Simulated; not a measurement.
## Cu2O (Cuprite, Pn-3m): mode 7 Eu against volume, fitted and tested on a withheld row

The database entry behind the starting cell differs from later determinations by our own check (0.1 to 0.3 % short, probably kX units), so it need not match the best structure at ambient conditions.

System: Cu2O (Cuprite, Pn-3m), 2 O and 4 Cu in the cell. From the study “Phonons of Cu2O (Cuprite, Pn-3m) against volume”.

Method: DFT PBEsol, scalar-relativistic, plane waves, PAW; PAW set soft_1. Settings shared by all rows: cutoff 420 eV, 8×8×8 k-mesh. With the field response the log warns that the k mesh is coarse for the force constants too, so the frequencies are to be taken as unconverged. These are harmonic frequencies at zero temperature: anharmonic shifts, linewidths and thermal expansion are left out. The PAW files were made for PBE; the program adapts parts of them to the functional of the run, but their partial waves stay those of PBE, an approximation that was not tested in this session. Only the zone centre was solved, so an instability at another wavevector cannot show here.

Without the LO-TO term; each mode is tracked from rest by its pattern, and modes that stay within 0.3 cm⁻¹ of each other stand once; shape and atoms are relaxed in each cell where symmetry leaves them free.

The table, with one value held back:

| volume (Å³/atom) | mode 7 Eu (cm⁻¹) |
| --- | --- |
| 11.289 | 95.56 |
| 11.54 | 92.89 |
| 11.791 | 90.43 |
| 12.042 | 88.10 |
| 12.293 | 85.90 |
| 12.418 | ? |
| 12.544 | 83.89 |
| 12.795 | 81.96 |
| 13.046 | 80.12 |
| 13.296 | 78.48 |

Fit the rows given and predict the mode 7 Eu at volume = 12.418 Å³/atom.

**Law.** A mode obeys ln ω = const − γ ln V where its Grüneisen parameter γ is constant; over this range γ drifts, so a cubic in u = ln(V/12.418) is fitted. In symbols, ln ω = c0 + c1 u + c2 u² + c3 u³, with mode 7 Eu in cm⁻¹.

**Fit.** Least squares on 9 rows gives c0 = 4.4412, c1 = -1.1927, c2 = 0.57817 and c3 = 0.54144.

| volume (Å³/atom) | ln ω | computed | fit | computed − fit |
| --- | --- | --- | --- | --- |
| 11.289 | 4.5598 | 95.56 | 95.552 | 0.008 |
| 11.54 | 4.5314 | 92.89 | 92.903 | -0.013 |
| 11.791 | 4.5046 | 90.43 | 90.421 | 0.009 |
| 12.042 | 4.4785 | 88.10 | 88.094 | 0.006 |
| 12.293 | 4.4532 | 85.90 | 85.912 | -0.012 |
| 12.544 | 4.4295 | 83.89 | 83.866 | 0.024 |
| 12.795 | 4.4062 | 81.96 | 81.946 | 0.014 |
| 13.046 | 4.3835 | 80.12 | 80.144 | -0.024 |
| 13.296 | 4.3628 | 78.48 | 78.460 | 0.020 |

At u = 0 the slope gives γ = −c1 = 1.19, and γ changes by −2 c2 = -1.16 per unit of ln V.

**Prediction.** At volume = 12.418 Å³/atom, the fit gives ln ω = 4.4412, so the law predicts 84.877 cm⁻¹. The computed value is 84.87 cm⁻¹, within one unit of its last digit of the prediction. The row lies between fitted rows, so this is an interpolation.

Measured cost of this study's runs, whether or not they are used above (PBEsol, Cu2O, 6 atoms, k-mesh 8×8×8, cutoff 420 eV), all on 4 threads of Arm Neoverse V1, shared host:

| run | runs | wall time |
| --- | --- | --- |
| cell relaxation | 2 | 6.2 to 20 s each |
| DFPT phonons and Raman tensors | 1 | 9.2 min |
| SCF | 9 | 2.4 to 2.7 s each |
| DFPT phonons | 9 | 2.2 to 2.5 min each |

[Hosts, paths, dates, database ids (printed as entryN), source tags and the programs' standing remarks are cut or masked in the printed files.]
